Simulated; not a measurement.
## TaC (Fm-3m) under uniaxial strain along [001]

Wanted: the shifts of the zone-centre modes of TaC (Fm-3m) with strain.

Main program and level: unnamed code; DFT PBEsol, scalar-relativistic, plane waves, PAW; PAW set soft_1.

The database entry behind the starting cell differs from later determinations by our own check (0.1 to 0.3 % short, probably kX units), so it need not match the best structure at ambient conditions.

**1. The structure**

It takes space group Fm-3m (No. 225, cubic). The conventional cell has a = 4.446 Å, b = 4.446 Å, c = 4.446 Å, α = 90.00°, β = 90.00°, γ = 90.00°. Nearest to C lie 6 Ta at 2.22 Å. Nearest to Ta lie 6 C at 2.22 Å. Farther neighbours are not listed.

**2. Relaxation**

The cell and atoms are relaxed, since residual forces and stress would shift the frequencies.

input.yaml

```yaml
crystal:
  lattice:
    - [0.0, 2.223, 2.223]
    - [2.223, 0.0, 2.223]
    - [2.223, 2.223, 0.0]
  atoms:
    - { symbol: C, position: [0.5, 0.5, 0.5] }
    - { symbol: Ta, position: [0.0, 0.0, 0.0] }
kpoints:
  mp_grid: { grid: [16, 16, 16] }
hamiltonian:
  xc: pbesol
  pseudopotentials: { kind: paw, paw: { folder: soft_1 }, xc_functional: pbe }
scf:
  occupations: { method: gaussian, width: 0.1 }
output:
  forces: true
  stress: true
  eigenvalues: true
  write_density: true
  write_potential: true
  elf: true
  volumetric_format: npy
relax:
  adjacent_minimum: "off"
  f_tol: 0.005
  max_steps: 80
  cell: { stress_tol: 0.05 }
```

On the command line:

```bash
dft run input.yaml --threads 4 --pin off --max-ram 10240MiB --backend cpu --events-out ev --progress --plain --runs-dir out
```

Numbers of over 12 decimals in the logs are rounded to 6 here.

What it wrote:

```text
Engine: dft, x86_64-unknown-linux-gnu
Pseudopotentials: kind: paw
Pseudopotential: C, paw, valence charge 4, recommended cutoff 420 eV (normal), soft_1/C.paw
Pseudopotential: Ta, paw, valence charge 13, recommended cutoff 420 eV (normal), soft_1/Ta.paw
Functional definition: PBEsol
  exchange = pbesol_x
  correlation = pbesol_c
Crystal: 2 atoms, lattice volume = 21.971 Å³
Basis set: ecut = 420 eV, 411 PW (Γ), exchange–correlation on 48×48×48 points (8 copies of the dense FFT grid, shifted against one another)
Bands: 13, of which v1, the nominal top of the filled ones, is band 9 counted from 1 (8 counted from 0)
Symmetry: 48 space group operations
Space group: Fm-3m (ITA 225), of the structure as read, at distance tolerance 2.8e-5 Å
k-points: 145 of 4096
Non-local potential: C, projectors of the file, l = 0: 2, l = 1: 2, l = 2: 1
Non-local potential: Ta, projectors of the file, l = 0: 3, l = 1: 2, l = 2: 2, l = 3: 1
PAW form: soft (Blöchl's): semilocal exchange-correlation on the pseudo side does not see the compensation charge
PAW frozen core: C, regenerated for the run's functional, and the local potential with it (the file was generated under x = pbe(κ = 0.804, μ = 0.219515), c = pbe(β = 0.066725))
PAW frozen core: Ta, regenerated for the run's functional, and the local potential with it (the file was generated under x = pbe(κ = 0.804, μ = 0.219515), c = pbe(β = 0.066725))
PAW one-centre angular grid: C, 110 points (default); XC on 64 Gauss nodes
PAW one-centre angular grid: Ta, 590 points (default); XC on 64 Gauss nodes
Initial density: superposition of atomic densities (chi_scale 0.1, normalization cell, long waves kept (reshape's long-wave potential 0.00 eV rms))
Initial wavefunctions: pseudopotential atomic-orbital guess
Functional: x = pbesol(κ = 0.804, μ = 0.123457), c = pbesol(β = 0.046)
SCF iter   1: F=—  HF=-10056.303266 eV  |F-HF|=—  |Δ(HF+E_count)|=         —  Δρ=1.03e-1  dr2=3.28e0  ethr=3.10e-3  ⟨swp⟩=5.0  Hψ=8966  notcnv=0
preconditioner: auto → none  [metal: Δε(μ)=0.030 eV  Ē_g=11.084 eV  σ=0.100 eV  W_gap=0.17  n_scr=8 (ndim 8)  ℏωp=23.8 eV  f_vac=0.000  D(μ)=0.80/eV (n_scr^D=8)  sad-step TF]
SCF iter   2: F=—  HF=-10055.886629 eV  |F-HF|=—  |Δ(HF+E_count)|=   4.17e-1  Δρ=7.19e-2  dr2=1.62e0  ethr=3.10e-3  ⟨swp⟩=1.9  Hψ=3378  notcnv=0  defer=49
SCF iter   3: F=—  HF=-10055.465960 eV  |F-HF|=—  |Δ(HF+E_count)|=   4.21e-1  Δρ=7.43e-3  dr2=1.41e-2  ethr=3.10e-3  ⟨swp⟩=2.1  Hψ=3092  notcnv=0  defer=49
SCF iter   4: F=—  HF=-10055.463769 eV  |F-HF|=—  |Δ(HF+E_count)|=   2.19e-3  Δρ=6.74e-4  dr2=3.10e-5  ethr=8.30e-5  ⟨swp⟩=1.1  Hψ=3035  notcnv=0  defer=51
SCF iter   5: F=—  HF=-10055.463854 eV  |F-HF|=—  |Δ(HF+E_count)|=   8.56e-5  Δρ=1.28e-4  dr2=2.35e-6  ethr=1.82e-7  ⟨swp⟩=2.0  Hψ=2968  notcnv=0  defer=51
SCF iter   6: F=—  HF=-10055.463853 eV  |F-HF|=—  |Δ(HF+E_count)|=   8.65e-7  Δρ=5.28e-5  dr2=4.52e-7  ethr=1.38e-8  ⟨swp⟩=2.0  Hψ=3079  notcnv=0  defer=51
SCF iter   7: F=-10055.463853 eV  HF=-10055.463853 eV  |F-HF|=3.72e-8  |Δ(HF+E_count)|=   1.90e-7  Δρ=1.69e-5  dr2=4.86e-8  ethr=5.88e-10  ⟨swp⟩=9.8  Hψ=11220  notcnv=0
SCF 1 converged in 7 iterations: F = -10055.463853 eV  dr2 = 4.86e-8
  greatest PAW one-centre occupation: 0.999 electrons in one spin orbital (limit 2), on the Ta atom at site 1 (counted from 0), in its partial waves of l = 0
relax step   1: F+E_penalty+E_count = -10055.46385325 eV  Δ(F+E_penalty+E_count) = +0.000e0 eV  max|allowed force component| = 5.555e-30 eV/Å  Δτ_max = 0.0000 Å  P = -1.475 GPa  Ω = 21.971 Å³  (7 SCF iters, dr2 threshold 1.00e-7 eV, accepted)
Crystal: 2 atoms, lattice volume = 21.822 Å³
Initial density: handed on by an earlier stage of this run
Initial wavefunctions: those handed on with the density
iter 1 solved again at ethr=2.72e-6 eV; its pass at ethr=3.10e-3 eV (dr2=4.63e-4 eV) is discarded
SCF iter   1: F=—  HF=-10055.464436 eV  |F-HF|=—  |Δ(HF+E_count)|=         —  Δρ=1.30e-3  dr2=4.50e-4  ethr=2.72e-6  ⟨swp⟩=1.0  Hψ=10163  notcnv=0
preconditioner: auto → none  [metal: Δε(μ)=0.055 eV  Ē_g=10.438 eV  σ=0.100 eV  W_gap=0.30  n_scr=8 (ndim 8)  ℏωp=23.8 eV  f_vac=0.000  D(μ)=0.31/eV (n_scr^D=0)]
SCF iter   2: F=—  HF=-10055.464328 eV  |F-HF|=—  |Δ(HF+E_count)|=   1.08e-4  Δρ=4.30e-4  dr2=5.31e-5  ethr=2.65e-6  ⟨swp⟩=2.0  Hψ=2194  notcnv=0
SCF iter   3: F=—  HF=-10055.464316 eV  |F-HF|=—  |Δ(HF+E_count)|=   1.26e-5  Δρ=5.52e-5  dr2=5.09e-7  ethr=3.12e-7  ⟨swp⟩=2.0  Hψ=2265  notcnv=0
iter 4 did not close the SCF: its close was put off for the readings that it lacked (scf_convergence_deferred on its scf_iter line)
SCF iter   4: F=-10055.464316 eV  HF=-10055.464316 eV  |F-HF|=1.40e-9  |Δ(HF+E_count)|=   9.01e-8  Δρ=7.43e-6  dr2=6.95e-9  ethr=2.99e-9  ⟨swp⟩=2.1  Hψ=2386  notcnv=0
iter 5 did not close the SCF: its close was put off for the readings that it lacked (scf_convergence_deferred on its scf_iter line)
SCF iter   5: F=-10055.464316 eV  HF=-10055.464316 eV  |F-HF|=3.64e-12  |Δ(HF+E_count)|=  6.42e-10  Δρ=6.66e-7  dr2=3.51e-11  ethr=4.09e-11  ⟨swp⟩=2.4  Hψ=2864  notcnv=0
SCF iter   6: F=-10055.464316 eV  HF=-10055.464316 eV  |F-HF|=0.00e0  |Δ(HF+E_count)|=  1.46e-11  Δρ=6.65e-8  dr2=1.22e-12  ethr=1.00e-12  ⟨swp⟩=4.2  Hψ=7750  notcnv=0
SCF 2 converged in 6 iterations: F = -10055.464316 eV  dr2 = 1.22e-12
relax step   2: F+E_penalty+E_count = -10055.46431570 eV  Δ(F+E_penalty+E_count) = -4.624e-4 eV  max|allowed force component| = 1.762e-29 eV/Å  Δτ_max = 0.0000 Å  P = +0.868 GPa  Ω = 21.822 Å³  energy of the carried Pulay correction = +1.751e-4 eV  (6 SCF iters, dr2 threshold 2.00e-7 eV, accepted)
Crystal: 2 atoms, lattice volume = 21.877 Å³
iter 1 solved again at ethr=3.71e-7 eV; its pass at ethr=3.10e-3 eV (dr2=6.30e-5 eV) is discarded
SCF iter   1: F=—  HF=-10055.464415 eV  |F-HF|=—  |Δ(HF+E_count)|=         —  Δρ=4.78e-4  dr2=6.14e-5  ethr=3.71e-7  ⟨swp⟩=1.0  Hψ=10151  notcnv=0
preconditioner: auto → none  [metal: Δε(μ)=0.055 eV  Ē_g=10.408 eV  σ=0.100 eV  W_gap=0.30  n_scr=8 (ndim 8)  ℏωp=23.8 eV  f_vac=0.000  D(μ)=0.32/eV (n_scr^D=0)]
SCF iter   2: F=—  HF=-10055.464400 eV  |F-HF|=—  |Δ(HF+E_count)|=   1.48e-5  Δρ=1.59e-4  dr2=7.27e-6  ethr=3.61e-7  ⟨swp⟩=1.9  Hψ=2190  notcnv=0
iter 3 did not close the SCF: its close was put off for the readings that it lacked (scf_convergence_deferred on its scf_iter line)
SCF iter   3: F=-10055.464398 eV  HF=-10055.464398 eV  |F-HF|=3.29e-8  |Δ(HF+E_count)|=   1.89e-6  Δρ=2.03e-5  dr2=6.91e-8  ethr=4.27e-8  ⟨swp⟩=2.0  Hψ=2271  notcnv=0
iter 4 did not close the SCF: its close was put off for the readings that it lacked (scf_convergence_deferred on its scf_iter line)
SCF iter   4: F=-10055.464398 eV  HF=-10055.464398 eV  |F-HF|=1.76e-10  |Δ(HF+E_count)|=   1.21e-8  Δρ=2.72e-6  dr2=9.23e-10  ethr=4.07e-10  ⟨swp⟩=2.2  Hψ=2422  notcnv=0
iter 5 did not close the SCF: its close was put off for the readings that it lacked (scf_convergence_deferred on its scf_iter line)
SCF iter   5: F=-10055.464398 eV  HF=-10055.464398 eV  |F-HF|=0.00e0  |Δ(HF+E_count)|=  5.09e-11  Δρ=2.39e-7  dr2=4.29e-12  ethr=5.43e-12  ⟨swp⟩=2.5  Hψ=2895  notcnv=0
SCF iter   6: F=-10055.464398 eV  HF=-10055.464398 eV  |F-HF|=0.00e0  |Δ(HF+E_count)|=    0.00e0  Δρ=2.16e-8  dr2=1.30e-13  ethr=1.00e-12  ⟨swp⟩=4.0  Hψ=7364  notcnv=0
SCF 3 converged in 6 iterations: F = -10055.464398 eV  dr2 = 1.30e-13
relax step   3: F+E_penalty+E_count = -10055.46439831 eV  Δ(F+E_penalty+E_count) = -8.261e-5 eV  max|allowed force component| = 3.123e-30 eV/Å  Δτ_max = 0.0000 Å  P = -0.005 GPa  Ω = 21.877 Å³  energy of the carried Pulay correction = +1.104e-4 eV  (6 SCF iters, dr2 threshold 2.00e-7 eV, accepted)
Initial wavefunctions: pseudopotential atomic-orbital guess (no wavefunctions were taken with the density)
iter 1 solved again at ethr=4.17e-8 eV; its pass at ethr=3.10e-3 eV (dr2=7.09e-6 eV) is discarded
SCF iter   1: F=—  HF=-10055.464295 eV  |F-HF|=—  |Δ(HF+E_count)|=         —  Δρ=1.24e-5  dr2=5.06e-9  ethr=4.17e-8  ⟨swp⟩=3.0  Hψ=14329  notcnv=0
preconditioner: auto → none  [metal: Δε(μ)=0.055 eV  Ē_g=10.410 eV  σ=0.100 eV  W_gap=0.30  n_scr=8 (ndim 8)  ℏωp=23.8 eV  f_vac=0.000  D(μ)=0.32/eV (n_scr^D=0)]
SCF iter   2: F=—  HF=-10055.464295 eV  |F-HF|=—  |Δ(HF+E_count)|=   7.88e-7  Δρ=6.05e-6  dr2=9.41e-10  ethr=2.98e-11  ⟨swp⟩=2.2  Hψ=3036  notcnv=0
iter 3 did not close the SCF: its close was put off for the readings that it lacked (scf_convergence_deferred on its scf_iter line)
SCF iter   3: F=-10055.464295 eV  HF=-10055.464295 eV  |F-HF|=1.46e-11  |Δ(HF+E_count)|=   1.30e-9  Δρ=6.02e-7  dr2=9.99e-12  ethr=5.53e-12  ⟨swp⟩=2.2  Hψ=3145  notcnv=0
iter 4 did not close the SCF: its close was put off for the readings that it lacked (scf_convergence_deferred on its scf_iter line)
SCF iter   4: F=-10055.464295 eV  HF=-10055.464295 eV  |F-HF|=0.00e0  |Δ(HF+E_count)|=  2.00e-11  Δρ=4.28e-8  dr2=1.59e-13  ethr=1.00e-12  ⟨swp⟩=1.0  Hψ=1885  notcnv=0
iter 5 did not close the SCF: its close was put off for the readings that it lacked (scf_convergence_deferred on its scf_iter line)
SCF iter   5: F=-10055.464295 eV  HF=-10055.464295 eV  |F-HF|=1.82e-12  |Δ(HF+E_count)|=  1.82e-12  Δρ=4.50e-9  dr2=4.33e-15  ethr=1.00e-12  ⟨swp⟩=1.0  Hψ=1885  notcnv=0
iter 6 did not close the SCF: its close was put off for the readings that it lacked (scf_convergence_deferred on its scf_iter line)
SCF iter   6: F=-10055.464295 eV  HF=-10055.464295 eV  |F-HF|=3.64e-12  |Δ(HF+E_count)|=  3.64e-12  Δρ=8.76e-10  dr2=1.33e-16  ethr=1.00e-12  ⟨swp⟩=1.0  Hψ=1885  notcnv=0
SCF iter   7: F=-10055.464295 eV  HF=-10055.464295 eV  |F-HF|=0.00e0  |Δ(HF+E_count)|=  5.46e-12  Δρ=1.51e-10  dr2=2.95e-18  ethr=1.00e-12  ⟨swp⟩=2.0  Hψ=4796  notcnv=0
SCF 4 converged in 7 iterations: F = -10055.464295 eV  dr2 = 2.95e-18
relax step   4: F+E_penalty+E_count = -10055.46429549 eV  Δ(F+E_penalty+E_count) = +1.028e-4 eV  max|allowed force component| = 2.210e-30 eV/Å  Δτ_max = 0.0000 Å  P = -0.011 GPa  Ω = 21.877 Å³  stress off target by 1.13e-2 GPa  SCF on the basis re-selected at this cell (its energy is not comparable with the rows above)  (7 SCF iters)
basis re-selected at this cell: Δ(F+E_penalty+E_count) = +1.028e-4 eV, ΔP = -0.006 GPa vs the last step (what re-selecting the basis moved, of the pressure what is left beyond the Pulay correction that the steps carried, after the strain that the cell walked since its last selection, with what the two solves' SCF thresholds leave and, on support functions, any second-order correction that the steps lacked; it is no m [...]
SCF converged after 7 iterations
Free energy (F): -10055.464295 eV
Harris-Foulkes:  -10055.464295 eV  (|F-HF|=0.00e0)
Internal energy: -10055.462720 eV  (E = F + TS)
E sigma→0 (E₀):  -10055.463508 eV
Entropy (-TS):   -0.001576 eV (-0.788 meV/atom)
Fermi energy:    19.951622 eV
--- Per-component energies (eV) ---
  E_band       = -64.278650
  E_kinetic    = 480.740794
  E_local      = -541.347327  (includes V_loc(G=0)·N_el)
  E_nonlocal   = 15.019356
  E_hartree    = 193.706393
  E_xc         = -367.062003
  E_vxc        = -293.306421  (∫ρ·V_xc dr)
  E_paw        = -8277.433900  (= ΣΔE_a)
  E_vpaw       = -112.797958  (= ΣTr[D̂ρ^β])
  E_aug_tail   = 0.000120  (compensation charges beyond the density's cutoff)
  E_ewald      = -1559.320965
  E_core_change = 0.234813  (= ΣΔE_core)
  E_smearing   = -0.001576  (= −TS)
  E_closure    = 0.000000  (closes the sum)
  Σ components = -10055.464295   (vs F -10055.464295, Δ=0.00e0)
--- Forces (eV/Å), atoms counted from 1 ---
  atom   1  C      0.00000000    -0.00000000    -0.00000000
  atom   2  Ta    -0.00000000     0.00000000    -0.00000000
  max |Σ_I F_I| component: 3.47e-30 eV/Å
--- Stress (GPa, compression-positive) ---
       -0.011330      -0.000000      -0.000000
       -0.000000      -0.011330      -0.000000
       -0.000000      -0.000000      -0.011330
  P = ⅓ Tr σ = -0.0113 GPa (-0.113 kbar)
--- Band table (eV; the first three rows and the last of 145) ---
  k-point 0: bands = [... 5 lower, 18.6158, 18.6158, 18.6158, 19.5101, 19.5101, 19.5101, 20.6507, 20.6507]
  k-point 1: bands = [... 5 lower, 18.0188, 18.3690, 18.3690, 19.1297, 19.1297, 19.8702, 21.5003, 21.5003]
  k-point 2: bands = [... 5 lower, 16.9850, 17.4988, 17.4988, 19.2950, 19.2950, 20.2880, 22.8624, 22.8624]
  k-point 144: bands = [... 5 lower, 14.6464, 14.9655, 14.9655, 21.6202, 21.6202, 24.1804, 25.0280, 26.5292]
--- Relaxed structure (3 steps of the walk, 3 accepted, 1 SCFs on fresh bases) ---
  F+E_penalty+E_count = -10055.46429549 eV   max|allowed force component| = 2.210e-30 eV/Å   (the final SCF, on the basis selected at the relaxed cell)
  cell:  # Å, volume = 21.8771 Å³
    - [0, 2.219831, 2.219831]
    - [2.219831, 0, 2.219831]
    - [2.219831, 2.219831, 0]
  atoms:
    - { symbol: C, position: [0.5, 0.5, 0.5] }
    - { symbol: Ta, position: [0, 0, 0] }
```

Run time: 16 s. Hardware: 4 threads of Intel Xeon at 2.50GHz (Skylake/Cascade Lake), shared host; peak memory 0.37 GiB.

Relaxation path:

```csv
step,energy less that of the first step (eV),largest force component (eV/Å),pressure (GPa),volume (Å³)
1,0.0000,0.0000,-1.48,21.97
2,-0.0005,0.0000,0.87,21.82
3,-0.0005,0.0000,-0.01,21.88
4*,-0.0004,0.0000,-0.01,21.88
```

Relaxation steps marked * repeat the geometry before them on a plane-wave basis chosen anew for their cell, so energy and pressure can jump there.

Forces are held to the 48 operations that the run works with; a distortion that breaks them can't arise in this run.

```csv
"conventional cell, symmetrised",before,after,change
a (Å),4.446,4.440,-0.1 %
b (Å),4.446,4.440,-0.1 %
c (Å),4.446,4.440,-0.1 %
volume (Å³/atom),10.99,10.94,-0.4 %
```

The relaxed structure:

```xyz
2
Lattice="0.0000 2.2198 2.2198 2.2198 0.0000 2.2198 2.2198 2.2198 0.0000" Properties=species:S:1:pos:R:3 pbc="T T T"
C     2.2198    2.2198    2.2198
Ta    0.0000    0.0000    0.0000
```

Numbers from this step:

```yaml
pressure: -0.01133 GPa
volume_per_atom: 10.94 Å³
gap_on_the_k_mesh: 0 eV
```

ELF in the ac plane of the conventional cell at fractional y = 0.000, with atoms of C and Ta within 0.2 Å of it. It is the smooth field of the valence electrons, not physical close to the nuclei.

Ten even steps from '_' (0.10) to '@' (0.76), each cell a mean:
```
==%%##::##@@==::##@@====@@++
@@%%==..**@@@@@@@@%%--::##@@
==--..::++**######**--..::==
====----::..::::::..::----==
@@@@##--..==####**::..**%%@@
**%%@@==--%%%%##@@**::##@@##
__**@@====@@==..####::##@@::
::##@@====@@++==%%##::##@@==
@@@@%%--::##@@@@%%==..**@@@@
####**--..::====--..::++**##
::::..::----======----::..::
##**::..**%%@@@@@@##--..==##
##@@**::##@@##**%%@@==--%%%%
..####::##@@::__**@@====@@==
```
Columns run along a (4.4 Å), rows up along c (4.4 Å), edges of the conventional cell, whose origin can differ from the input's. Atoms in or near the plane, at fractional coordinates: C at (0.50, 0.00), C at (0.00, 0.50), Ta at (0.00, 0.00), Ta at (0.50, 0.50).

Valence density in the ac plane of the conventional cell at fractional y = 0.000, with atoms of C and Ta within 0.2 Å of it. It is the smooth field of the valence electrons, not physical close to the nuclei.

Ten even steps from '_' (0.3 e/Å³) to '@' (4.6 e/Å³), each cell a mean:
```
@@@@==____::----::..__..##@@
%%++..____..::::..______--##
::..__________..__________..
____________________________
....______..====::________..
--::..__..++@@@@%%::____..::
----..__::%%@@##@@==__..::--
--::..__..##@@@@@@==____::--
::..______--##%%++..____..::
..__________..::..__________
____________________________
==::________......______..==
@@%%::____..::--::..__..++@@
##@@==__..::------..__::%%@@
```
Columns run along a (4.4 Å), rows up along c (4.4 Å), edges of the conventional cell, whose origin can differ from the input's. Atoms in or near the plane, at fractional coordinates: C at (0.50, 0.00), C at (0.00, 0.50), Ta at (0.00, 0.00), Ta at (0.50, 0.50).

Electrostatic potential energy in the ac plane of the conventional cell at fractional y = 0.000, with atoms of C and Ta within 0.2 Å of it. With pseudopotentials it is smooth inside the atoms' cores, unlike the true potential.

Values in eV, 14 rows by 14 columns, each cell a mean:
```
-46 -37 -15   7  14  -4 -33 -40 -21   9  13  -2 -27 -44
-30 -21  -2  12  17  12  -4  -9   4  16  16   6 -12 -27
 -4   2  11  17  18  17  14  13  15  18  18  14   6  -2
 12  14  17  18  17  12   7   6  10  15  18  18  16  13
  6  13  18  17  11  -2 -15 -18  -9   5  15  18  16   9
-27  -9  13  14   2 -21 -37 -41 -30  -9  10  15   4 -21
-46 -27   6  12  -4 -30 -46 -47 -41 -18   6  13  -9 -40
-40 -21   9  13  -2 -27 -44 -46 -37 -15   7  14  -4 -33
 -9   4  16  16   6 -12 -27 -30 -21  -2  12  17  12  -4
 13  15  18  18  14   6  -2  -4   2  11  17  18  17  14
  6  10  15  18  18  16  13  12  14  17  18  17  12   7
-18  -9   5  15  18  16   9   6  13  18  17  11  -2 -15
-41 -30  -9  10  15   4 -21 -27  -9  13  14   2 -21 -37
-47 -41 -18   6  13  -9 -40 -46 -27   6  12  -4 -30 -46
```
Columns run along a (4.4 Å; values clipped at the 3rd and 97th percentile), rows up along c (4.4 Å), edges of the conventional cell, whose origin can differ from the input's. Atoms in or near the plane, at fractional coordinates: C at (0.50, 0.00), C at (0.00, 0.50), Ta at (0.00, 0.00), Ta at (0.50, 0.50).

In this step the volume went from 10.99 to 10.94 Å³/atom.

**3. Tight relaxation**

Phonons need small forces and stress, so the relaxation is finished with tight tolerances on 16×16×16 k points.

input.yaml, the sections that differ from step 2:

```yaml
crystal:
  lattice:
    - [0.0, 2.2198309323, 2.2198309323]
    - [2.2198309323, 0.0, 2.2198309323]
    - [2.2198309323, 2.2198309323, 0.0]
  atoms:
    - { symbol: C, position: [0.5, 0.5, 0.5] }
    - { symbol: Ta, position: [0.0, 0.0, 0.0] }
scf:
  occupations: { method: methfessel_paxton, width: 0.2 }
output:
  forces: true
  stress: true
  eigenvalues: true
relax:
  adjacent_minimum: "off"
  f_tol: 0.001
  max_steps: 60
  cell: { stress_tol: 0.01 }
# kpoints, hamiltonian: as in step 2
```

What it wrote:

```text
[...]
Crystal: 2 atoms, lattice volume = 21.877 Å³
Basis set: ecut = 420 eV, 411 PW (Γ), exchange–correlation on 48×48×48 points (8 copies of the dense FFT grid, shifted against one another)
Bands: 13, of which v1, the nominal top of the filled ones, is band 9 counted from 1 (8 counted from 0)
Symmetry: 48 space group operations
[...]
k-points: 145 of 4096
[...]
k-point 144: bands = [... 5 lower, 14.6482, 14.9674, 14.9674, 21.6224, 21.6224, 24.1827, 25.0306, 26.5321]
--- Relaxed structure (3 steps of the walk, 3 accepted, 1 SCFs on fresh bases) ---
[...]
cell:  # Å, volume = 21.8750 Å³
    - [0, 2.219761, 2.219761]
    - [2.219761, 0, 2.219761]
    - [2.219761, 2.219761, 0]
  atoms:
    - { symbol: C, position: [0.5, 0.5, 0.5] }
    - { symbol: Ta, position: [0, 0, 0] }
[key lines of the parts left out:]
SCF converged after 3 iterations
Free energy (F): -10055.462641 eV
Fermi energy:    19.955783 eV
P = ⅓ Tr σ = 0.0001 GPa (0.001 kbar)
```

The job ended after 13 s (4 threads; peak memory 0.37 GiB).

Little changed from the start: no atom moved by 0.005 Å and no cell edge by 0.1 %.

This step gave:

```yaml
pressure: 1.03e-4 GPa
```

The forces vanish by symmetry and the pressure is 0.000 GPa, within the tolerances set. The cell now holds 10.94 Å³/atom.

(Continued in part 2 of 2.)

[Logs are printed without paths, hosts, clocks, repeated set-up lines and the standing remarks that a program may print on its own settings, such as how far it seeks lower states.]

[Hosts, paths, dates, database ids (printed as entryN), source tags and the programs' standing remarks are cut or masked in the printed files.]
